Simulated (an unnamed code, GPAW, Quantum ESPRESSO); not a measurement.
# The valence band of CdSe as photoemission sees it, part 3 of 7

What would valence photoemission of CdSe look like, and what sets its shape?

unnamed code, Quantum ESPRESSO 7.5 and GPAW 26.7.0; DFT, PBEsol, plane-wave PAW, default files, scalar-relativistic (the session's first sound run).

So far. Step 2 (Self-consistent run, DOS and bands): At this level the gap is 0.58 eV on the path.

The database entry behind the starting cell differs from later determinations by our own check (inner coordinate of an old entry), so it need not match the best structure at ambient conditions.

**4. Quantum ESPRESSO: self-consistent run**

This step: DFT, PBEsol, plane waves, ultrasoft GBRV pseudopotentials, scalar-relativistic (Quantum ESPRESSO 7.5).

The main run's cell is run in Quantum ESPRESSO, with other potentials, to see which digits hang on the program.

The input, scf.in:

```
&control
  calculation = 'scf'
  prefix = 'pes'
  outdir = './tmp'
  pseudo_dir = './pp'
  tprnfor = .true.
  tstress = .true.
/
&system
  ibrav = 0
  nat = 4
  ntyp = 2
  ecutwfc = 40.0
  ecutrho = 200.0
  occupations = 'smearing'
  nbnd = 30
  smearing = 'fd'
  degauss = 0.00147
/
&electrons
  conv_thr = 4e-09
  mixing_beta = 0.5
  electron_maxstep = 120
/
ATOMIC_SPECIES
Cd 112.4140 cd_pbesol_v1.uspp.F.UPF
Se 78.9710 se_pbesol_v1.uspp.F.UPF
CELL_PARAMETERS angstrom
 4.300000000 0.000000000 0.000000000
 -2.150000000 3.723909236 0.000000000
 0.000000000 0.000000000 7.020000000
ATOMIC_POSITIONS crystal
Cd 0.666666667 0.333333333 0.500000000
Cd 0.333333333 0.666666667 0.000000000
Se 0.666666667 0.333333333 0.885000000
Se 0.333333333 0.666666667 0.385000000
K_POINTS automatic
6 6 4 0 0 0
```

The run is started by

```
> OMP_NUM_THREADS=1 mpirun -n 4 pw.x -nk 4 -in scf.in > scf.out
```

What it wrote:

```text
Program PWSCF v.7.5 starts

     This program is part of the open-source Quantum ESPRESSO suite
     for quantum simulation of materials; please cite
         "P. Giannozzi et al., J. Phys.:Condens. Matter 21 395502 (2009);
         "P. Giannozzi et al., J. Phys.:Condens. Matter 29 465901 (2017);
         "P. Giannozzi et al., J. Chem. Phys. 152 154105 (2020);
          URL
     in publications or presentations arising from this work. More details at

     Parallel version (MPI & OpenMP), running on       4 processor cores
     Number of MPI processes:                 4
     Threads/MPI process:                     1

     MPI processes distributed on     1 nodes
     2071 MiB available memory on the printing compute node when the environment starts

     Current dimensions of program PWSCF are:
     Max number of different atomic species (ntypx) = 10
     Max number of k-points (npk) =  40000
     Max angular momentum in pseudopotentials (lmaxx) =  4
     Message from routine setup:
     using ibrav=0 with symmetry is DISCOURAGED, use correct ibrav instead

     K-points division:     npool     =       4
     Subspace diagonalization in iterative solution of the eigenvalue problem:
     a serial algorithm will be used

     G-vector sticks info
     --------------------
     sticks:   dense  smooth     PW     G-vecs:    dense   smooth      PW
     Sum         913     733    211                36131    25949    4223

     Using Slab Decomposition

     bravais-lattice index     =            0
     lattice parameter (alat)  =       8.1258  a.u.
     unit-cell volume          =     758.5798 (a.u.)^3
     number of atoms/cell      =            4
     number of atomic types    =            2
     number of electrons       =        36.00
     number of Kohn-Sham states=           30
     kinetic-energy cutoff     =      40.0000  Ry
     charge density cutoff     =     200.0000  Ry
     scf convergence threshold =      4.0E-09
     mixing beta               =       0.5000
     number of iterations used =            8  plain     mixing
     Exchange-correlation= SLA  PW   PSX  PSC
                           (   1   4  10   8   0   0   0)

     celldm(1)=   8.125822  celldm(2)=   0.000000  celldm(3)=   0.000000
     celldm(4)=   0.000000  celldm(5)=   0.000000  celldm(6)=   0.000000

     crystal axes: (cart. coord. in units of alat)
               a(1) = (   1.000000   0.000000   0.000000 )
               a(2) = (  -0.500000   0.866025   0.000000 )
               a(3) = (   0.000000   0.000000   1.632558 )

     reciprocal axes: (cart. coord. in units 2 pi/alat)
               b(1) = (  1.000000  0.577350 -0.000000 )
               b(2) = (  0.000000  1.154701  0.000000 )
               b(3) = (  0.000000 -0.000000  0.612536 )

     PseudoPot. # 1 for Cd read from file:
     ./pp/cd_pbesol_v1.uspp.F.UPF
     Pseudo is Ultrasoft + core correction, Zval = 12.0
     Generated by new atomic code, or converted to UPF format
     Using radial grid of  889 points,  6 beta functions with:
                l(1) =   0
                l(2) =   0
                l(3) =   1
                l(4) =   1
                l(5) =   2
                l(6) =   2
     Q(r) pseudized with  6 coefficients,  rinner =    1.000   1.000   1.000
                                                       1.000   1.000

     PseudoPot. # 2 for Se read from file:
     ./pp/se_pbesol_v1.uspp.F.UPF
     Pseudo is Ultrasoft + core correction, Zval =  6.0
     Generated by new atomic code, or converted to UPF format
     Using radial grid of  877 points,  6 beta functions with:
                l(1) =   0
                l(2) =   0
                l(3) =   1
                l(4) =   1
                l(5) =   2
                l(6) =   2
     Q(r) pseudized with  8 coefficients,  rinner =    1.300   1.300   1.300
                                                       1.300   1.300

     atomic species   valence    mass     pseudopotential
     Cd               12.00   112.41400     Cd( 1.00)
     Se                6.00    78.97100     Se( 1.00)

     12 Sym. Ops. (no inversion) found ( 6 have fractional translation)

   Cartesian axes

     site n.     atom                  positions (alat units)
         1        Cd     tau(   1) = (   0.5000000   0.2886751   0.8162791  )
         2        Cd     tau(   2) = (  -0.0000000   0.5773503   0.0000000  )
         3        Se     tau(   3) = (   0.5000000   0.2886751   1.4448140  )
         4        Se     tau(   4) = (  -0.0000000   0.5773503   0.6285349  )

     number of k points=    21  Fermi-Dirac smearing, width (Ry)=  0.0015
                       cart. coord. in units 2pi/alat
        k(    1) = (   0.0000000   0.0000000   0.0000000), wk =   0.0138889
        k(    2) = (   0.0000000   0.0000000   0.1531339), wk =   0.0277778
        k(    3) = (   0.0000000   0.0000000  -0.3062678), wk =   0.0138889
        k(    4) = (   0.0000000   0.1924501   0.0000000), wk =   0.0833333
        k(    5) = (   0.0000000   0.1924501   0.1531339), wk =   0.1666667
        k(    6) = (   0.0000000   0.1924501  -0.3062678), wk =   0.0833333
        k(    7) = (   0.0000000   0.3849002   0.0000000), wk =   0.0833333
        k(    8) = (   0.0000000   0.3849002   0.1531339), wk =   0.1666667
        k(    9) = (   0.0000000   0.3849002  -0.3062678), wk =   0.0833333
        k(   10) = (   0.0000000  -0.5773503   0.0000000), wk =   0.0416667
        k(   11) = (   0.0000000  -0.5773503   0.1531339), wk =   0.0833333
        k(   12) = (   0.0000000  -0.5773503  -0.3062678), wk =   0.0416667
        k(   13) = (   0.1666667   0.2886751   0.0000000), wk =   0.0833333
        k(   14) = (   0.1666667   0.2886751   0.1531339), wk =   0.1666667
        k(   15) = (   0.1666667   0.2886751  -0.3062678), wk =   0.0833333
        k(   16) = (   0.1666667   0.4811252   0.0000000), wk =   0.1666667
        k(   17) = (   0.1666667   0.4811252   0.1531339), wk =   0.3333333
        k(   18) = (   0.1666667   0.4811252  -0.3062678), wk =   0.1666667
        k(   19) = (   0.3333333   0.5773503   0.0000000), wk =   0.0277778
        k(   20) = (   0.3333333   0.5773503   0.1531339), wk =   0.0555556
        k(   21) = (   0.3333333   0.5773503  -0.3062678), wk =   0.0277778

     Dense  grid:    36131 G-vectors     FFT dimensions: (  40,  40,  60)

     Smooth grid:    25949 G-vectors     FFT dimensions: (  36,  36,  54)

     Check: negative core charge=   -0.000001

[...]
Davidson diagonalization with overlap
     ethr =  1.88E-07,  avg # of iterations =  5.5

     negative rho (up, down):  4.184E-02 0.000E+00

     total energy              =    -315.74057247 Ry
     estimated scf accuracy    <       0.00000255 Ry

     iteration #  6     ecut=    40.00 Ry     beta= 0.50
     Davidson diagonalization with overlap
     ethr =  7.09E-09,  avg # of iterations =  4.3

     negative rho (up, down):  4.189E-02 0.000E+00

     total energy              =    -315.74057436 Ry
     estimated scf accuracy    <       0.00000045 Ry

     iteration #  7     ecut=    40.00 Ry     beta= 0.50
     Davidson diagonalization with overlap
     ethr =  1.25E-09,  avg # of iterations =  2.8

     negative rho (up, down):  4.189E-02 0.000E+00

     total energy              =    -315.74057443 Ry
     estimated scf accuracy    <          4.7E-09 Ry

     iteration #  8     ecut=    40.00 Ry     beta= 0.50
     Davidson diagonalization with overlap
     ethr =  1.31E-11,  avg # of iterations =  8.2

     negative rho (up, down):  4.189E-02 0.000E+00

     End of self-consistent calculation

          k = 0.0000 0.0000 0.0000 (  3285 PWs)   bands (ev):

    -7.4559  -7.0767  -2.7123  -2.7123  -2.6562  -2.6562  -2.6487  -2.3472
    -2.3472  -2.2809  -2.2809  -2.0032   0.8735   4.4576   4.4576   5.1783
     5.1952   5.1952   5.7436   7.1821  10.9760  10.9760  11.2277  12.1039
    12.1039  12.7578  14.4033  14.5806  14.5806  15.4068

          k = 0.0000 0.0000 0.1531 (  3255 PWs)   bands (ev):

    -7.4004  -7.1318  -2.7062  -2.7062  -2.6666  -2.6666  -2.6085  -2.3356
    -2.3356  -2.2888  -2.2888  -2.1880   1.3906   3.9720   4.5581   4.5581
     5.0788   5.0788   6.8107   7.2864  10.7691  11.0612  11.0612  11.8271
    11.8271  12.0309  14.5012  15.0506  15.0506  15.9167

          k = 0.0000 0.0000-0.3063 (  3218 PWs)   bands (ev):

    -7.2659  -7.2659  -2.6884  -2.6884  -2.6884  -2.6884  -2.4599  -2.4599
    -2.3103  -2.3103  -2.3103  -2.3103   2.5681   2.5681   4.8105   4.8105
     4.8105   4.8105   7.4067   7.4067  10.8895  10.8895  11.3604  11.3604
    11.3604  11.3604  15.0709  15.0709  16.2837  16.2837

          k = 0.0000 0.1925 0.0000 (  3228 PWs)   bands (ev):

    -7.3690  -7.0350  -2.6772  -2.6644  -2.6160  -2.6114  -2.6014  -2.3628
    -2.3481  -2.3084  -2.2757  -1.9580   1.0380   3.3456   3.7222   4.1156
     4.9722   4.9873   7.1024   8.1908  10.3522  11.2963  11.4059  11.9428
    12.3071  12.7528  13.3911  14.2538  15.6663  16.2859

          k = 0.0000 0.1925 0.1531 (  3242 PWs)   bands (ev):

    -7.3193  -7.0826  -2.6691  -2.6594  -2.6243  -2.6226  -2.5688  -2.3486
    -2.3366  -2.3282  -2.2854  -2.1108   1.4697   3.2386   3.5830   4.2295
     4.7004   4.8330   7.5788   8.2798  10.3102  10.7517  11.3575  11.5394
    12.3653  12.4545  14.0166  14.7130  15.9393  16.3491

          k = 0.0000 0.1925-0.3063 (  3218 PWs)   bands (ev):

    -7.1998  -7.1998  -2.6474  -2.6474  -2.6441  -2.6441  -2.4516  -2.4516
[...]
11.9268  11.9268  15.1399  15.1399  15.9210  15.9210

          k = 0.0000 0.3849 0.0000 (  3238 PWs)   bands (ev):

[...]
12.9483  13.3136  14.2370  15.1789  15.1795  16.3850

          k = 0.0000 0.3849 0.1531 (  3237 PWs)   bands (ev):

[...]
12.5895  13.7166  13.7912  15.4172  15.7718  16.6255

          k = 0.0000 0.3849-0.3063 (  3254 PWs)   bands (ev):

[...]
12.8907  12.8907  14.7622  14.7622  16.1720  16.1720

          k = 0.0000-0.5774 0.0000 (  3234 PWs)   bands (ev):

[...]
12.9731  14.6602  15.4052  15.4073  16.1202  17.0356

          k = 0.0000-0.5774 0.1531 (  3250 PWs)   bands (ev):

[...]
13.2465  14.5308  14.9261  16.5676  16.8039  17.1914

          k = 0.0000-0.5774-0.3063 (  3248 PWs)   bands (ev):

[...]
13.1856  13.1856  15.4230  15.4230  17.5362  17.5363

          k = 0.1667 0.2887 0.0000 (  3240 PWs)   bands (ev):

[...]
12.9235  13.2623  14.2175  14.2330  16.3253  16.5008

          k = 0.1667 0.2887 0.1531 (  3245 PWs)   bands (ev):

[...]
12.5554  13.2942  14.4774  14.4868  16.2650  16.5310

          k = 0.1667 0.2887-0.3063 (  3242 PWs)   bands (ev):

[...]
12.6794  12.6794  15.0015  15.0015  16.0086  16.0086

          k = 0.1667 0.4811 0.0000 (  3246 PWs)   bands (ev):

[...]
13.0425  13.6397  14.8679  15.2069  16.3420  16.8034

          k = 0.1667 0.4811 0.1531 (  3240 PWs)   bands (ev):

[...]
13.0465  13.7827  14.6439  15.4644  16.7554  16.9538

          k = 0.1667 0.4811-0.3063 (  3242 PWs)   bands (ev):

[...]
13.0897  13.0897  15.2808  15.2808  17.2910  17.2911

          k = 0.3333 0.5774 0.0000 (  3228 PWs)   bands (ev):

[...]
-2.3536  -2.2978  -1.9011  -1.9011   1.2744   1.2744   2.0524   3.3574
     3.3574   3.3668   9.4532   9.9176   9.9176  12.1507  12.1514  12.1514
    12.8180  12.8180  14.2230  15.6083  15.6083  15.9739

          k = 0.3333 0.5774 0.1531 (  3243 PWs)   bands (ev):

    -6.9705  -6.9705  -2.5954  -2.5017  -2.5017  -2.4810  -2.3531  -2.3497
    -2.3497  -2.3183  -1.8952  -1.8952   1.1166   1.1166   2.2177   3.1349
     3.7297   3.7297   9.4243   9.4243   9.9103  11.4862  11.4862  11.9144
    13.6747  13.6747  14.1019  14.6181  15.9809  15.9809

          k = 0.3333 0.5774-0.3063 (  3252 PWs)   bands (ev):

    -6.9667  -6.9667  -2.5324  -2.5324  -2.5207  -2.5207  -2.3454  -2.3454
    -2.3448  -2.3448  -1.8893  -1.8893   0.9889   0.9889   2.6452   2.6452
     4.1092   4.1092   8.8813   8.8813  10.9885  10.9885  11.3143  11.3143
    13.8674  13.8674  14.0031  14.0031  16.9209  16.9209

     the Fermi energy is     5.4783 ev

!    total energy              =    -315.74057445 Ry
     estimated scf accuracy    <          5.6E-10 Ry
     smearing contrib. (-TS)   =      -0.00000000 Ry
     internal energy E=F+TS    =    -315.74057445 Ry

     The total energy is F=E-TS. E is the sum of the following terms:
     one-electron contribution =     -83.01544537 Ry
     hartree contribution      =      67.70938184 Ry
     xc contribution           =    -136.94064583 Ry
     ewald contribution        =    -163.49386509 Ry

     convergence has been achieved in   8 iterations

     negative rho (up, down):  4.189E-02 0.000E+00

     Forces acting on atoms (cartesian axes, Ry/au):

     atom    1 type  1   force =    -0.00000000   -0.00000000    0.01055934
     atom    2 type  1   force =     0.00000000    0.00000000    0.01055934
     atom    3 type  2   force =     0.00000000    0.00000000   -0.01055934
     atom    4 type  2   force =     0.00000000    0.00000000   -0.01055934

     Total force =     0.021119     Total SCF correction =     0.000080

     Computing stress (Cartesian axis) and pressure

     negative rho (up, down):  4.189E-02 0.000E+00
          total   stress  (Ry/bohr**3)                   (kbar)     P=        2.03
   0.00005674   0.00000000   0.00000000            8.35        0.00        0.00
   0.00000000   0.00005674   0.00000000            0.00        8.35        0.00
   0.00000000   0.00000000  -0.00007208            0.00        0.00      -10.60

     XML data file, charge density, pseudopotentials, collected wavefunctions

     Called by init_run:

     Called by electrons:

     Called by c_bands:

     Called by *egterg:

     Called by h_psi:

     General routines

     Parallel routines

=------------------------------------------------------------------------------=
   JOB DONE.
=------------------------------------------------------------------------------=
```

Numbers from this step:

| Quantity | Value |
| --- | --- |
| free energy | -4295.8694 eV |
| Fermi energy | 5.478 eV |
| pressure | 0.2030 GPa |
| gap on the k-mesh | 0.5484 eV |

At this level the gap is 0.55 eV on the k-mesh of the self-consistent run, which can miss the band edges.

(Part 3 of 7 ends here.)

[Logs are printed without paths, hosts, clocks, repeated set-up lines and the standing remarks that a program may print on its own settings, such as how far it seeks lower states.]

[Hosts, paths, dates, database ids (printed as entryN), source tags and the programs' standing remarks are cut or masked in the printed files.]

[Maps of the electrostatic potential energy from the unnamed code leave out the sawtooth potential of an applied field or a dipole correction, so their vacuum need not be flat; work functions include it.]

[Peak lists hold at most the 14 tallest peaks of each spectrum; further lines can be left out.]
